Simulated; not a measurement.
# Quasiparticle gap of CdBr2 (layers cut from the bulk crystal)

How far does one-shot GW move the PBEsol gap of CdBr2 (layers cut from the bulk crystal)?

Method: PBEsol, then G0W0 on it, plane waves, PAW.

This is a report of a sequence of runs, with most program output left out.

## Step 1: The structure

The cell holds 6 atoms: 4 Br and 2 Cd. Cell: a = 3.985 Å, b = 3.985 Å, c = 46.000 Å, α = 90.0°, β = 90.0°, γ = 120.0°. It derives from CdBr2. Regions: layer 1, 3 atoms (2 Br and 1 Cd); layer 2, 3 atoms (2 Br and 1 Cd). Vacuum lies along c.

The start is a generated structure, not a measured one. At the settings of the band run the largest force is still 0.05 eV/Å. The default PAW set here is soft_2. Its files were made with PBE. The Coulomb interaction is cut off across the vacuum.

## Step 2: Relaxing the structure

Gaps follow bond lengths, so the structure is brought to rest first.

This step: DFT, PBEsol-D3(BJ), plane waves, PAW.

File input.yaml:

```yaml
crystal:
  lattice:
    - [3.985, 0.0, 0.0]
    - [-1.9925, 3.4511112341, 0.0]
    - [0.0, 0.0, 46.0]
  atoms:
    - { symbol: Br, position: [0.0, 0.0, 0.3976005398] }
    - { symbol: Cd, position: [0.33333333, 0.66666667, 0.4317336989] }
    - { symbol: Br, position: [0.66666667, 0.33333333, 0.4658668495] }
    - { symbol: Br, position: [0.0, 0.0, 0.5341331505] }
    - { symbol: Cd, position: [0.66666667, 0.33333333, 0.5682663011] }
    - { symbol: Br, position: [0.33333333, 0.66666667, 0.6023994602] }
  periodic: [true, true, false]
kpoints:
  mp_grid: { grid: [6, 6, 1] }
hamiltonian:
  xc: pbesol
  dispersion: d3bj
scf:
  occupations: { method: fermi_dirac, width: 0.02 }
relax:
  f_tol: 0.01
  max_steps: 100
  cell: {}
```

Started as:

```
$ dft run input.yaml --threads 4 --pin off --max-ram 17510MiB --backend cpu --events-out ev --progress --plain --runs-dir out
```

It took 18 s on 4 threads of Arm Neoverse V2, shared host; peak memory 0.93 GiB; 67 s of CPU time.

Relaxation path:

| step | energy less that of the first step (eV) | largest force component (eV/Å) | volume (Å³) |
| --- | --- | --- | --- |
| 1 | 0.0000 | 0.1804 | 632.62 |
| 2 | -0.0372 | 0.0984 | 617.74 |
| 3 | -0.0427 | 0.0224 | 615.35 |
| 4 | -0.0434 | 0.0349 | 611.46 |
| 5 | -0.0438 | 0.0019 | 611.19 |
| 6* | -0.0428 | 0.0019 | 611.19 |

Relaxation steps marked * repeat the geometry before them on a plane-wave basis chosen anew for their cell, so energy and pressure can jump there.

Forces are held to the 6 operations that the run works with; a distortion that breaks them can't arise in this run.

| cell as run | before | after | change |
| --- | --- | --- | --- |
| a (Å) | 3.985 | 3.917 | -1.7 % |
| b (Å) | 3.985 | 3.917 | -1.7 % |

The atoms that moved most (Å, along periodic axes as changes of fractional coordinates times the final cell, across vacuum about the mean position):

| atom | dx | dy | dz | length |
| --- | --- | --- | --- | --- |
| Cd2 | 0.000 | 0.000 | 0.105 | 0.105 |
| Cd5 | 0.000 | 0.000 | -0.105 | 0.105 |
| Br1 | 0.000 | 0.000 | 0.102 | 0.102 |
| Br6 | 0.000 | 0.000 | -0.102 | 0.102 |
| Br4 | 0.000 | 0.000 | -0.099 | 0.099 |
| Br3 | 0.000 | 0.000 | 0.099 | 0.099 |

The relaxed structure:

```xyz
6
Lattice="3.9169 0.0000 0.0000 -1.9585 3.3922 0.0000 0.0000 0.0000 46.0000" Properties=species:S:1:pos:R:3
Br    0.0000    0.0000   18.3915
Cd    0.0000    2.2614   19.9648
Br    1.9585    1.1307   21.5287
Br    0.0000    0.0000   24.4711
Cd    1.9585    1.1307   26.0354
Br    0.0000    2.2614   27.6085
```

## Step 3: The PBEsol band structure

The cheap functional maps the bands first; the places of the edges decide which points the dearer methods must see.

This step: DFT, PBEsol, plane waves, PAW.

The cell differs from the one that the last finished run ended in (c 46.000 → 41.600 Å).

File input.yaml:

```yaml
crystal:
  lattice:
    - [3.916923109, 0.0, 0.0]
    - [-1.9584615545, 3.392154917, 0.0]
    - [0.0, 0.0, 41.6]
  atoms:
    - { symbol: Br, position: [0.0, 0.0, 0.389218264] }
    - { symbol: Cd, position: [0.3333333333, 0.6666666667, 0.4270368517] }
    - { symbol: Br, position: [0.6666666667, 0.3333333333, 0.4646310689] }
    - { symbol: Br, position: [0.0, 0.0, 0.5353627557] }
    - { symbol: Cd, position: [0.6666666667, 0.3333333333, 0.572966404] }
    - { symbol: Br, position: [0.3333333333, 0.6666666667, 0.610781736] }
  periodic: [true, true, false]
kpoints:
  mp_grid: { grid: [6, 6, 1] }
  band_path:
    path:
      - [0, 0, 0]
      - [0.5, 0, 0]
      - [0.3333333333333, 0.3333333333333, 0]
      - [0, 0, 0]
    npoints: 10
hamiltonian:
  xc: pbesol
scf:
  occupations: { method: fermi_dirac, width: 0.02 }
  n_extra_bands: 6
output:
  eigenvalues: true
  forces: true
  stress: true
  write_density: true
  write_potential: true
  elf: true
  volumetric_format: npy
```

Elapsed: 11 s, on 4 threads; peak memory 1 GiB; 44 s of CPU time.

This step gave:

```
filled bands                    : 34
gap                             : 3.071 eV
valence top at                  : Γ
conduction bottom at            : Γ
least direct gap                : 3.071 eV
cell height                     : 41.6 Å
thickness between outer atoms   : 9.217 Å
ionisation potential (top face) : 7.079 eV
electron affinity (top face)    : 4.008 eV
```

The gap is direct, at Γ.

Electronic bands along the path, in eV, zero at the top of the highest nominally filled band:

| point | band 31 | band 32 | band 33 | band 34 | band 35 | band 36 | band 37 | band 38 |
| --- | --- | --- | --- | --- | --- | --- | --- | --- |
| Γ | -0.09 | -0.09 | 0.00 | 0.00 | 3.07 | 3.81 | 5.24 | 5.24 |
| halfway | -0.82 | -0.25 | -0.21 | -0.06 | 4.19 | 4.36 | 6.00 | 6.31 |
| M | -0.52 | -0.32 | -0.29 | -0.12 | 3.63 | 3.85 | 5.82 | 6.08 |
| halfway | -0.71 | -0.55 | -0.41 | -0.25 | 4.09 | 4.22 | 6.53 | 6.73 |
| K | -0.82 | -0.57 | -0.57 | -0.32 | 4.40 | 4.43 | 7.03 | 7.25 |
| halfway | -0.64 | -0.59 | -0.41 | -0.10 | 4.37 | 4.49 | 6.72 | 6.81 |
| Γ | -0.09 | -0.09 | 0.00 | 0.00 | 3.07 | 3.81 | 5.24 | 5.24 |

Valence density in the ca plane at fractional y = 0.333, with atoms of Br and Cd within 0.2 Å of it. It is the smooth field of the valence electrons, not physical close to the nuclei.

Ten steps, logarithmic in the rise over the least value, from '0' (0 e/Å³) to '9' (21 e/Å³), each cell a mean:
```
00000000000000000000110001122221000001112221
00000000000000000000000001233332100000135763
00000000000000000000000001233233100000158996
00000000000000000000000001232233100000158996
00000000000000000000000001233332100000136764
00000000000000000000000001123321000001112332
00000000000000000001111111111110000011111111
00000000000000000011221111100000000112110001
00000000000000000011221111100000000112110001
00000000000000000001111111111100000111111111
```
Columns run along c (16.0 Å, from fractional 0.22 to 0.60 of the cell), rows up along a (3.9 Å). Atoms in or near the plane, at fractional coordinates: Br at (0.46, 0.67), Cd at (0.57, 0.67).

Electrostatic potential energy in the ca plane at fractional y = 0.333, with atoms of Br and Cd within 0.2 Å of it. With pseudopotentials it is smooth inside the atoms' cores, unlike the true potential.

Ten even steps from '0' (-41 eV) to '9' (0 eV), each cell a mean:
```
99999999999999999999999998887789999999886667
99999999999999999999999999840027999999853235
99999999999999999999999999700004899999731013
99999999999999999999999999600003899999731013
99999999999999999999999999830016999999853224
99999999999999999999999999886678999999876567
99999999999999999999988888889999999998888888
99999999999999999998888877899999999988899999
99999999999999999998888877899999999988899999
99999999999999999999888888899999999998898889
```
Columns run along c (16.0 Å, from fractional 0.22 to 0.60 of the cell; values clipped at the 3rd and 97th percentile), rows up along a (3.9 Å). Atoms in or near the plane, at fractional coordinates: Br at (0.46, 0.67), Cd at (0.57, 0.67).

## Step 4: The quasiparticle correction

Now the one-shot GW correction: screening in the RPA, then the self-energy of the levels asked for.

This step: G0W0 on PBEsol, plane waves, PAW.

input.yaml, the sections that differ from step 3:

```yaml
kpoints:
  mp_grid: { grid: [6, 6, 1] }
scf:
  occupations: { method: fixed }
  convergence: { dr2_threshold: 1.0e-10 }
gw:
  n_empty_bands: 657
  ecut_chi: 65.0
  qp_bands: [v2, c2]
  qp_kpoints: band_edges
  screening: { model: contour_deformation }
# crystal, hamiltonian: as in step 3
# output: removed
```

Run time: 17 min. Hardware: 4 threads; peak memory 9.8 GiB.

This step gave:

```yaml
bands_summed: 691
plane_waves_in_the_screening_matrix: 709
q_points_in_the_mesh: 36
g0w0_gap_on_the_mesh: 4.980 eV
k_of_the_valence_top: 0, 0, 0
k_of_the_conduction_bottom: 0, 0, 0
starting_gap_on_the_mesh: 3.071 eV
z_at_the_valence_top: 0.7816
z_at_the_conduction_bottom: 0.8243
least_direct_g0w0_gap_on_the_computed_points: 4.980 eV
```

The gap on the mesh goes from 3.07 eV to 4.98 eV, a correction of +1.91 eV. Between the two edge states, bare exchange in place of the xc potential would open the gap by 7.46 eV, and correlation takes back 5.55 eV.

Limits: finite bands, cutoff and mesh; coarse mesh for a sheet; no spin-orbit coupling. v1 is the top filled band, c1 the lowest empty one. The levels before and after the correction (eV, zero at the valence-band top of each column):

|  | conduction bottom | valence top |
| --- | --- | --- |
| Kohn-Sham | 3.07 | 0.00 |
| G0W0 | 4.98 | 0.00 |

|  | level | occupation | energy (eV) |
| --- | --- | --- | --- |
| Kohn-Sham | Γ v2-v1 | 2 | 0.000 |
| Kohn-Sham | Γ c1 | 0 | 3.071 |
| Kohn-Sham | Γ c2 | 0 | 3.811 |
| G0W0 | Γ v2-v1 | 2 | 0.000 |
| G0W0 | Γ c1 | 0 | 4.980 |
| G0W0 | Γ c2 | 0 | 5.810 |

The parts of the quasiparticle energy at the two band edges (eV; QP = start + Σx + Σc − Vxc):

| run | edge | start | Σx | Σc | Vxc | Z | QP |
| --- | --- | --- | --- | --- | --- | --- | --- |
| G0W0 | valence top | -7.08 | -21.60 | 2.45 | -18.21 | 0.78 | -8.02 |
| G0W0 | conduction bottom | -4.01 | -9.57 | -3.10 | -13.64 | 0.82 | -3.04 |

## Step 5: What spin-orbit coupling does to the gap

The many-body steps leave out spin-orbit coupling, so its effect is taken from a two-component run, with twice the bands.

This step: DFT, PBEsol with spin-orbit coupling, plane waves, PAW.

input.yaml, the sections that differ from step 4:

```yaml
kpoints:
  mp_grid: { grid: [6, 6, 1] }
  band_path:
    path: [[0.0, 0.0, 0.0], [0.5, 0.0, 0.0], [0.3333333333, 0.3333333333, 0.0]]
    npoints: 1
scf:
  occupations: { method: fixed }
  n_extra_bands: 12
magnetization:
  noncollinear: true
  spin_orbit: true
output:
  eigenvalues: true
  forces: true
  stress: true
# crystal, hamiltonian: as in step 4
# gw: removed
```

It took 39 s on 4 threads; peak memory 2.9 GiB; 2.6 min of CPU time.

Numbers from this step:

- gap: 2.913 eV
- valence top at: Γ
- conduction bottom at: Γ
- least direct gap: 2.913 eV
- cell height: 41.6 Å
- thickness between outer atoms: 9.217 Å
- ionisation potential (top face): 6.913 eV
- electron affinity (top face): 3.999 eV

The gap stands −0.16 eV against PBEsol.

With spin-orbit coupling the PBEsol gap goes from 3.071 eV to 2.913 eV, a change of −0.158 eV, read at the same corners and edge points and on the mesh. Added to the G0W0 gap, 4.980 eV, it gives 4.823 eV.

## Step 6: Results

```yaml
pbesol_gap: 3.07 eV, direct
g0w0_gap_on_the_mesh: 4.98 eV, from k = Γ to k = Γ
with_the_spin_orbit_change: 4.82 eV
gw_settings: 6×6×1 mesh, 657 empty bands, screening to 65 eV
known_limits: not at the basis limit; coarse mesh for a sheet
```

What this shows: G0W0 changes the gap by +1.91 eV, from 3.07 eV to 4.98 eV on the mesh: the valence edge shifts by −0.94 eV and the conduction edge by +0.97 eV on the run's own scale; in a sheet such absolute shifts are far from their band limit. Z is 0.78 and 0.82 at the edges, as usual for well-defined quasiparticles. The GW step took 17 min, about 89 times the 11 s of the PBEsol step. The run is at finite bands, cutoff and mesh; with a second rung (305 bands and 36 eV gave 5.00 eV, 691 bands and 65 eV 4.98 eV), a line in one over the bands estimates the limit at 4.96 eV on this mesh. The mesh in the plane is coarse for a sheet; gap and any exciton binding can still move on denser ones.

[Paths, hosts, dates, memory and timing lines, banners, echoed tables and standing remarks are left out of the program output.]

[Logs are printed without paths, hosts, clocks, repeated set-up lines and the standing remarks that a program may print on its own settings, such as how far it seeks lower states.]

[Runs of the session that timed out or met a known fault of the program may be left out.]

[Cells called generated may have been cut or substituted from an entry of the Crystallography Open Database or the Materials Project.]

[Hosts, paths, dates, database ids (printed as entryN), source tags and the programs' standing remarks are cut or masked in the printed files.]
